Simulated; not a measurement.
# The vacancy V_O (site 1) in K2MoO4 (C2/m) at charge +1, part 2 of 2

One charge state (+1) of a vacancy in K2MoO4 (C2/m), run in a cell of 56 host atoms with 1 O taken out.

Plane-wave PAW DFT, LDA; relaxation and single points of a defect supercell at fixed charge in a uniform background.

So far: Set-up; Relaxing the atoms, LDA.

## Step 2: Relaxing the atoms, LDA (continued)

Level of this step: plane-wave PAW DFT, LDA; relaxation of all atoms of a defect supercell at fixed charge in a uniform background.

Step by step:

```
step  energy less that of the first step (eV)  largest force component (eV/Å)
   1                                   0.0000                          5.3546
   2                                  -1.8567                          1.2050
   3                                  -2.0910                          0.1610
   4                                  -2.0758                          0.1937
   5                                  -2.1223                          0.0601
   6                                  -2.1323                          0.0342
   7                                  -2.1426                          0.1809
   8                                  -2.1747                          0.4182
   9                                  -2.2649                          0.4525
  10                                  -2.4139                          0.5243
  11                                  -2.5366                          0.4837
  12                                  -2.5275                          1.0083
  13                                  -2.5849                          0.2148
  14                                  -2.6004                          0.0766
  15                                  -2.6029                          0.1655
  16                                  -2.5901                          0.1499
  17                                  -2.6081                          0.0747
  18                                  -2.6082                          0.0406
  19                                  -2.6049                          0.1340
  20                                  -2.6090                          0.0158
  21                                  -2.6090                          0.0072
```

Relaxation steps 4, 12, 16, 19 were tried and not accepted.

The atoms that moved most (Å, from the sites as typed, ahead of the random displacement, the mean shift of all atoms taken out):

```csv
atom,dx,dy,dz,length
O25,1.494,0.381,0.408,1.595
O49,0.678,-0.799,0.471,1.149
O45,0.187,0.566,-0.091,0.603
Mo18,0.547,0.059,0.210,0.589
O54,-0.207,-0.244,-0.251,0.406
Mo23,-0.294,-0.039,-0.098,0.312
K5,-0.155,-0.212,0.101,0.281
O35,-0.119,-0.131,-0.209,0.274
```

The largest force component ends at 0.0072 eV/Å, within the tolerance of 0.01 eV/Å. The energy fell by 2.61 eV, counted from the randomly displaced start.

The atoms nearest to the centre after the run:

```csv
atom,distance (Å)
O25,1.597
Mo23,1.704
O54,2.450
K9,2.677
O35,2.742
K1,2.893
O32,2.948
K14,3.036
O42,3.048
K5,3.076
```

## Step 3: Single point

This run also reports how far each state near the gap is spread, and the spin density at the nuclei.

The input, qp1_M1.point/input.yaml:

```yaml
crystal:
  checkpoint: "../qp1_M1.relax_smeared.run"
  host: checkpoint
total_charge: 1
basis:
  ecutwfc: 420
  xc_grid: 2
hamiltonian:
  xc: lda
kpoints:
  mp_grid: { grid: [1, 1, 1] }
magnetization:
  spin_polarized: true
  initial_magnetization: 1
  spin_locking: { lock_magnetization: hard }
scf:
  occupations: { method: fermi_dirac, width: 0.01 }
  max_iter: 60
output:
  forces: true
  eigenvalues: true
  charged_corrections:
    epsilon: [2.71, 2.75, 2.72]
    static_epsilon: [[6.43, 0.0, -0.24], [0.0, 13.84, 0.0], [-0.24, 0.0, 5.46]]
    defect_position: [0.342092, 0.727692, 0.413678]
  eigenstates: { localisation: true }
  populations: true
  efg: {}
  band_densities: [{ bands: [v1, v1] }, { bands: [c1, c1] }]
  write_density: true
  write_potential: true
  volumetric_format: npy
checkpoint:
  write: "../qp1_M1.point.run"
  compress: false
  write_wavefunctions: false
  write_every: 100000
```

On the command line:

```sh
> dft run input.yaml --threads 4 --pin off --max-ram 7536MiB --backend cpu --events-out ev --progress --plain --runs-dir out
```

Numbers of over 12 decimals in the logs are rounded to 6 here.

Output:

```text
[...]
crystal.checkpoint: the structure is that of <dir>, a `relax` run, at its step 21: its result, under lda at a charge of 1 e; 55 atoms read, 1 with a starting moment; this run starts in the magnetic order that was found there; [...]
Mo: output.efg is read without spin–orbit coupling, which moves field gradients at and beside such atoms by some per cent and up to a factor of two; PAW files take it under magnetization.noncollinear and magnetization.spin_orbit
[...]
Crystal: 55 atoms, lattice volume = 932.869 Å³
Basis set: ecut = 420 eV, 18213 PW (Γ), exchange–correlation on 128×150×180 points (8 copies of the dense FFT grid, shifted against one another)
Bands: 276, of which v1, the nominal top of the filled ones, is band 221 counted from 1 (220 counted from 0)
Symmetry: 1 space group operations
[...]
k-points: 1
[...]
Starting moments: Σ|m| = 1 μB on 1 of 55 sites
[...]
SCF iter   1: F=—  HF=-79997.557388 eV  |F-HF|=—  |Δ(HF+E_count)|=         —  Δρ=5.23e-2 (↑5.23e-2 ↓5.06e-2)  dr2=2.15e2  dr2_m=1.30e-1  M=1.000 μB ∫|m|=1.079 μB  β_m=0.30  ethr=3.10e-3  ⟨swp⟩=6.0  Hψ=2162  notcnv=0  defer=72
[...]
SCF iter  16: F=-79938.226911 eV  HF=-79938.226911 eV  |F-HF|=7.01e-9  |Δ(HF+E_count)|=   2.13e-8  Δρ=4.53e-7 (↑4.53e-7 ↓4.42e-7)  dr2=1.12e-8  dr2_m=3.49e-11  M=1.000 μB ∫|m|=1.055 μB  ethr=2.27e-11  ⟨swp⟩=16.5  Hψ=4408  notcnv=0
SCF 1 converged in 16 iterations: F = -79938.226911 eV  dr2 = 1.12e-8
[...]
SCF converged after 16 iterations
[...]
Magnetization: 1.0000 μB (221.0000 up, 220.0000 down)
Absolute magnetization: 1.0593 μB (∫|ρ↑−ρ↓|, with the PAW one-centre terms)
[...]
Per-site moments (μB) at R_I (Å): [(0.00018228, 1.056844), (3.202339281858554e-5, 1.064666), (0.000136149, 1.093852), [... 52 left out ...]
Free energy (F): -79938.226911 eV
[...]
Internal energy: -79938.226911 eV  (E = F + TS)
E sigma→0 (E₀):  -79938.226911 eV
Fermi energy:    7.059616 (↑ 7.195501, ↓ 5.582259) eV
[...]
--- Forces (eV/Å), atoms counted from 1 ---
  atom   1  K      0.00004426    -0.00044416    -0.00017532
  atom   2  K      0.00178121    -0.00048201    -0.00012734
  [... 2 atoms left out ...]
  atom   5  K     -0.00166294     0.00016934    -0.00013276
  [... 3 atoms left out ...]
  atom   9  K      0.00083599    -0.00079746     0.00050620
  [... 4 atoms left out ...]
  atom  14  K     -0.00350045     0.00039076     0.00039846
  [... 8 atoms left out ...]
  atom  23  Mo     0.00439975     0.00097840    -0.00158381
  [... 1 atom left out ...]
  atom  25  O     -0.00143320     0.00247830    -0.00097792
  [... 6 atoms left out ...]
  atom  32  O      0.00133406     0.00174565    -0.00091805
  [... 2 atoms left out ...]
  atom  35  O     -0.00104562     0.00114046     0.00083255
  [... 6 atoms left out ...]
  atom  42  O     -0.00305407     0.00271975    -0.00102917
  [... 11 atoms left out ...]
  atom  54  O      0.00087776    -0.00021334    -0.00022624
  [... 1 atom left out ...]
  max |Σ_I F_I| component: 1.82e-5 eV/Å
--- PAW observables at the nuclei: V_zz in 10²¹ V/m², potentials from the cell's mean, atoms counted from 1 ---
  atom   1  K  V_zz =    -2.536579   η = 0.7456   by run symmetry: allowed
            electrostatic potential = -2066.227580 V   contact ρ = 34516.602724 e/Å³   contact ρ_s (e/Å³): all electrons +0.012063, valence +0.011883
  [... 6 lines on atoms farther from the defect left out ...]
  atom   5  K  V_zz =    -2.473757   η = 0.6421   by run symmetry: allowed
[...]
atom   9  K  V_zz =    -1.803118   η = 0.8349   by run symmetry: allowed
[...]
atom  14  K  V_zz =    -3.070256   η = 0.8642   by run symmetry: allowed
[...]
atom  23  Mo V_zz =   +12.950856   η = 0.7143   by run symmetry: allowed
[...]
atom  25  O  V_zz =    +4.125994   η = 0.2119   by run symmetry: allowed
[...]
atom  32  O  V_zz =    -1.199513   η = 0.6516   by run symmetry: allowed
[...]
atom  35  O  V_zz =    -2.237923   η = 0.8473   by run symmetry: allowed
[...]
atom  42  O  V_zz =    +3.220720   η = 0.2211   by run symmetry: allowed
[...]
atom  54  O  V_zz =    +3.184903   η = 0.1354   by run symmetry: allowed
[...]
--- Charged-cell corrections in eV (Makov–Payne, q = +1.000 e, ε = [2.710, 2.750, 2.720] of the electrons, [[6.430, 0.000, -0.240], [0.000, 13.840, 0.000], [-0.240, 0.000, 5.460]] with the ions) ---
[...]
F Makov-Payne    = n/a  (the rows are of the electrons' constant alone; dft place-levels tells what screens the charge)
[...]
--- Band table (eV) ---
[...]
--- Löwdin populations: 55 sites ---
  site symbol       q [e]    m [muB]
     0      K      8.1904     0.0025
     1      K      8.1917     0.0001
  [... 2 atoms left out ...]
     4      K      8.1978     0.0138
  [... 3 atoms left out ...]
     8      K      8.1985     0.0133
  [... 4 atoms left out ...]
    13      K      8.1948     0.0128
  [... 8 atoms left out ...]
    22     Mo     12.6958     0.6752
  [... 1 atom left out ...]
    24      O      6.7169     0.0227
  [... 6 atoms left out ...]
    31      O      6.7067     0.0014
  [... 2 atoms left out ...]
    34      O      6.6653     0.0855
  [... 6 atoms left out ...]
    41      O      6.6447     0.0417
  [... 11 atoms left out ...]
    53      O      6.6692     0.0228
  [... 1 atom left out ...]
  spilling = 0.006110 (of n_electrons = 441.000000)
--- Band densities, each state counted as filled ---
  window                                       electrons  max residual (eV)  cut levels
  bands: [v1, v1]                    1.000000 + 1.000000             3.1e-5           0
  bands: [c1, c1]                    1.000000 + 1.000000             4.6e-5           0
```

Run time: 53 s. Hardware: 4 threads of AMD EPYC 7R43, shared host; peak memory 1.8 GiB; 3.2 min of CPU time.

States next to the filling edge at the first k-point, on the run's own zero (eigenstates.tsv). The participation number counts the atoms that a state is spread over, of 55; bands count from 0.

```csv
spin,band,energy (eV),occupation,participation,largest share on,share
down,214,3.642,1.00,17.9,O27,0.10
down,215,3.669,1.00,13.1,O53,0.17
down,216,3.687,1.00,10.4,O29,0.19
down,217,3.704,1.00,15.4,O30,0.12
down,218,3.728,1.00,11.4,O51,0.19
down,219,3.789,1.00,7.2,O34,0.24
down,220,7.376,0.00,3.9,Mo23,0.48
down,221,7.812,0.00,5.6,Mo18,0.28
down,222,7.853,0.00,5.4,Mo18,0.35
down,223,8.349,0.00,14.8,Mo18,0.18
down,224,8.416,0.00,15.8,Mo19,0.17
up,215,3.667,1.00,12.5,O53,0.17
up,216,3.686,1.00,10.2,O29,0.20
up,217,3.702,1.00,15.0,O30,0.12
up,218,3.723,1.00,10.9,O51,0.19
up,219,3.787,1.00,7.1,O34,0.24
up,220,6.743,1.00,3.5,Mo23,0.51
up,221,7.648,0.00,4.8,Mo23,0.39
up,222,7.771,0.00,5.1,Mo18,0.37
up,223,8.287,0.00,6.4,Mo18,0.34
up,224,8.397,0.00,16.4,Mo19,0.17
up,225,8.498,0.00,16.6,Mo19,0.16
```

Under LDA at the zone centre alone, the highest filled state is spin up, spread over 3 of 55 atoms, and the lowest empty one, 0.63 eV above it, is spin down, spread over 4 of 55 atoms.

Löwdin populations of the atoms near the centre, and their excess over far atoms of the same element, which can also hold differences between inequivalent host sites (the log counts sites from 0):

| atom | distance from the centre (Å) | electrons | excess |
| --- | --- | --- | --- |
| O25 | 1.60 | 6.717 | 0.022 |
| Mo23 | 1.70 | 12.696 | 0.222 |
| O54 | 2.45 | 6.669 | -0.026 |
| K9 | 2.68 | 8.198 | 0.010 |
| O35 | 2.74 | 6.665 | -0.030 |
| K1 | 2.89 | 8.190 | 0.002 |
| O32 | 2.95 | 6.707 | 0.011 |
| K14 | 3.04 | 8.195 | 0.007 |

The largest moments in the atoms' spheres: Mo23 0.24, O35 0.06, O42 0.02, Mo18 0.02, O25 0.02, O54 0.01 μB.

Contact couplings A = (2/3) μ0 ge μB gN μN ρs / (2S h), for each element's most abundant magnetic isotope:

```csv
atom,isotope,distance from the centre (Å),contact spin density (e/Å³),A (MHz)
Mo23,95Mo,1.70,8.21,-356.0
O25,17O,1.60,0.896,-80.5
Mo18,95Mo,3.26,0.762,-33.1
K14,39K,3.04,0.234,7.2
O35,17O,2.74,0.0787,-7.1
O42,17O,3.05,0.0709,-6.4
K5,39K,3.08,0.161,5.0
K9,39K,2.68,0.140,4.3
O48,17O,4.17,0.0345,-3.1
O32,17O,2.95,0.0291,-2.6
```

Spin density in the ac plane at fractional y = 0.728, through the centre, with atoms of Mo and O within 0.45 Å of it.

Ten even steps from '0' (-0.01 e/Å³) to '9' (0.29 e/Å³), each cell a mean:
```
00000000000000000000000000
00000000000000000000000000
00000000000000000000000000
00000000000000000000000000
00000000000000000000000000
00000000000000000000000000
00000000000000000000000000
00000000000000000000000000
00000000000000000000000000
00000000000000000000000000
00000000000000000000000000
00000000000000000000000000
00000000012214301000000000
00000000024984610000000000
00000000012541200000000000
00000000000000001110000000
00000000000000000000000000
00000000000000000000000000
00000000000000000000000000
00000000000000000000000000
00000000000000000000000000
00000000000000000000000000
00000000000000000000000000
00000000000000000000000000
```
Columns run along a (9.4 Å), rows up along c (13.4 Å). Atoms in or near the plane, at fractional coordinates: Mo at (0.53, 0.47), Mo at (0.52, 0.97), O at (0.34, 0.91), O at (0.16, 0.09), O at (0.16, 0.58), O at (0.66, 0.36), O at (0.62, 0.84), O at (0.87, 0.14), O at (0.86, 0.64).

Valence density in the ac plane at fractional y = 0.728, through the centre, with atoms of Mo and O within 0.45 Å of it. It is the smooth field of the valence electrons, not physical close to the nuclei.

Values in e/Å³, 13 rows by 16 columns, each cell a mean:
```
0.5 0.1 0.0 0.1 0.9 3.1 1.8 3.1 5.7 2.7 0.3 0.1 0.0 0.1 0.5 1.1
0.1 0.2 0.2 0.1 0.9 2.8 1.3 0.6 1.2 2.8 3.4 0.7 0.1 0.0 0.1 0.1
0.2 0.9 0.9 0.2 0.1 0.1 0.1 0.1 0.2 1.4 2.0 0.4 0.0 0.0 0.0 0.0
0.1 0.2 0.2 0.1 0.1 0.1 0.2 0.1 0.0 0.0 0.1 0.1 0.1 0.6 0.8 0.2
0.4 0.5 1.9 1.5 0.2 0.1 0.1 0.0 0.0 0.0 0.1 0.1 0.3 1.9 2.6 0.8
3.0 1.0 2.1 1.5 0.2 0.0 0.0 0.2 0.3 0.2 0.1 0.0 0.0 0.2 0.6 2.8
0.9 0.2 0.1 0.0 0.0 0.0 0.2 1.1 2.3 1.0 0.1 0.0 0.0 0.1 0.5 1.4
0.2 0.1 0.0 0.0 0.0 0.1 0.3 2.3 4.3 2.1 1.3 0.6 0.1 0.0 0.2 0.4
0.3 0.8 0.5 0.1 0.0 0.1 0.2 0.2 0.3 1.5 4.6 2.1 0.2 0.0 0.0 0.1
0.4 0.9 0.5 0.1 0.0 0.1 0.1 0.1 0.0 0.1 0.2 0.1 0.1 0.1 0.1 0.1
0.1 0.2 0.5 0.4 0.1 0.1 0.1 0.0 0.0 0.0 0.1 0.1 0.2 1.7 2.6 0.6
1.8 1.1 3.7 2.7 0.3 0.0 0.0 0.1 0.2 0.2 0.1 0.0 0.1 0.6 1.1 1.8
2.2 0.5 0.4 0.3 0.1 0.1 0.1 0.5 1.2 0.8 0.2 0.0 0.0 0.1 0.5 2.3
```
Columns run along a (9.4 Å), rows up along c (13.4 Å). Atoms in or near the plane, at fractional coordinates: Mo at (0.53, 0.47), Mo at (0.52, 0.97), O at (0.34, 0.91), O at (0.16, 0.09), O at (0.16, 0.58), O at (0.66, 0.36), O at (0.62, 0.84), O at (0.87, 0.14), O at (0.86, 0.64).

Electrostatic potential energy in the ac plane at fractional y = 0.728, through the centre, with atoms of Mo and O within 0.45 Å of it. With pseudopotentials it is smooth inside the atoms' cores, unlike the true potential.

Values in eV, 13 rows by 16 columns, each cell a mean:
```
  6   9  10  11   2 -19 -13 -36 -45 -33   1   9  10  10   7  -2
  8   6   5   9   2 -16  -4  -4 -13 -24 -23   5  10  10  10  10
  5  -7  -8   4   9   9   9   9   9  -4  -9   8  10  10   9   9
  8   6   6   8   8   6   4   6   8   9   8   9  10   5   2   9
 -2   4 -10  -5  10   9   8   9   9   8   8   9   9 -11 -20  -2
-40  -9 -12  -5  10  10  10   9   9   9  10  10  10   8  -6 -38
 -6   5   9  10  10   9   5 -12 -24 -11   6  10  10  10   4 -12
  9   9   9   9  10   9   2 -29 -41 -27  -7   5  11  11  10   8
  2  -6   0   8  10  10   8   5   2  -7 -33 -11  10  10   9   8
  1  -8   0   7   9   9   8   8   9  10   8  10  10  10  10   8
  7   8   5   7   9   8   6   7   9   9   8   8   9  -8 -19   5
-25  -7 -29 -19   9  10   9   9   9   9  10  10  10   4  -7 -23
-28  -4   6   9  11  10   7  -2 -11  -3   7  10  10   8  -2 -28
```
Columns run along a (9.4 Å; values clipped at the 3rd and 97th percentile), rows up along c (13.4 Å). Atoms in or near the plane, at fractional coordinates: Mo at (0.53, 0.47), Mo at (0.52, 0.97), O at (0.34, 0.91), O at (0.16, 0.09), O at (0.16, 0.58), O at (0.66, 0.36), O at (0.62, 0.84), O at (0.87, 0.14), O at (0.86, 0.64).

## Step 4: Outcome

- charge: +1
- total moment: 1.00 μB, locked in the input
- energy gained in the first finished relaxation of this state as set up: 2.61 eV, from the randomly displaced start
- largest displacement from the ideal sites: 1.59 Å
- atoms nearest to the centre: O 1.60, Mo 1.70, O 2.45, K 2.68, O 2.74, K 2.89, O 2.95 Å
- highest filled state at the first k-point: spin up, spread over 3 of 55 atoms
- lowest empty state at the first k-point: 0.63 eV above it, spin down, spread over 4 of 55 atoms
- largest contact hyperfine coupling: -356 MHz (95Mo, Mo23)

At charge +1 the cell relaxes by 2.61 eV from its start (a figure that depends in part on that start) in its first finished relaxation; after the last one (LDA) atoms stand up to 1.59 Å from the ideal sites; at the first k-point the highest filled state is spread over 3 of 55 atoms and the lowest empty one lies 0.63 eV above it. The energy fell by 2.609 eV from the randomly displaced start; against the sites as typed, O25 ends farthest off, by 1.59 Å, once the mean shift is taken out. What this leaves open: sampling at the zone centre alone can move energies of charged and open-shell states by tenths of an eV or more in cells of this size; LDA makes the gap too small and tends to spread out bound carriers.

[Logs are printed without paths, hosts, clocks, repeated set-up lines and the standing remarks that a program may print on its own settings, such as how far it seeks lower states.]

[Hosts, paths, dates, database ids (printed as entryN), source tags and the programs' standing remarks are cut or masked in the printed files.]

[A defect's name tells the site on which it was built; relaxed atoms can leave that site.]

[For some hosts the program warned that the k-mesh of the response run may be too coarse for force constants and the static dielectric constant; such warnings are not shown here.]
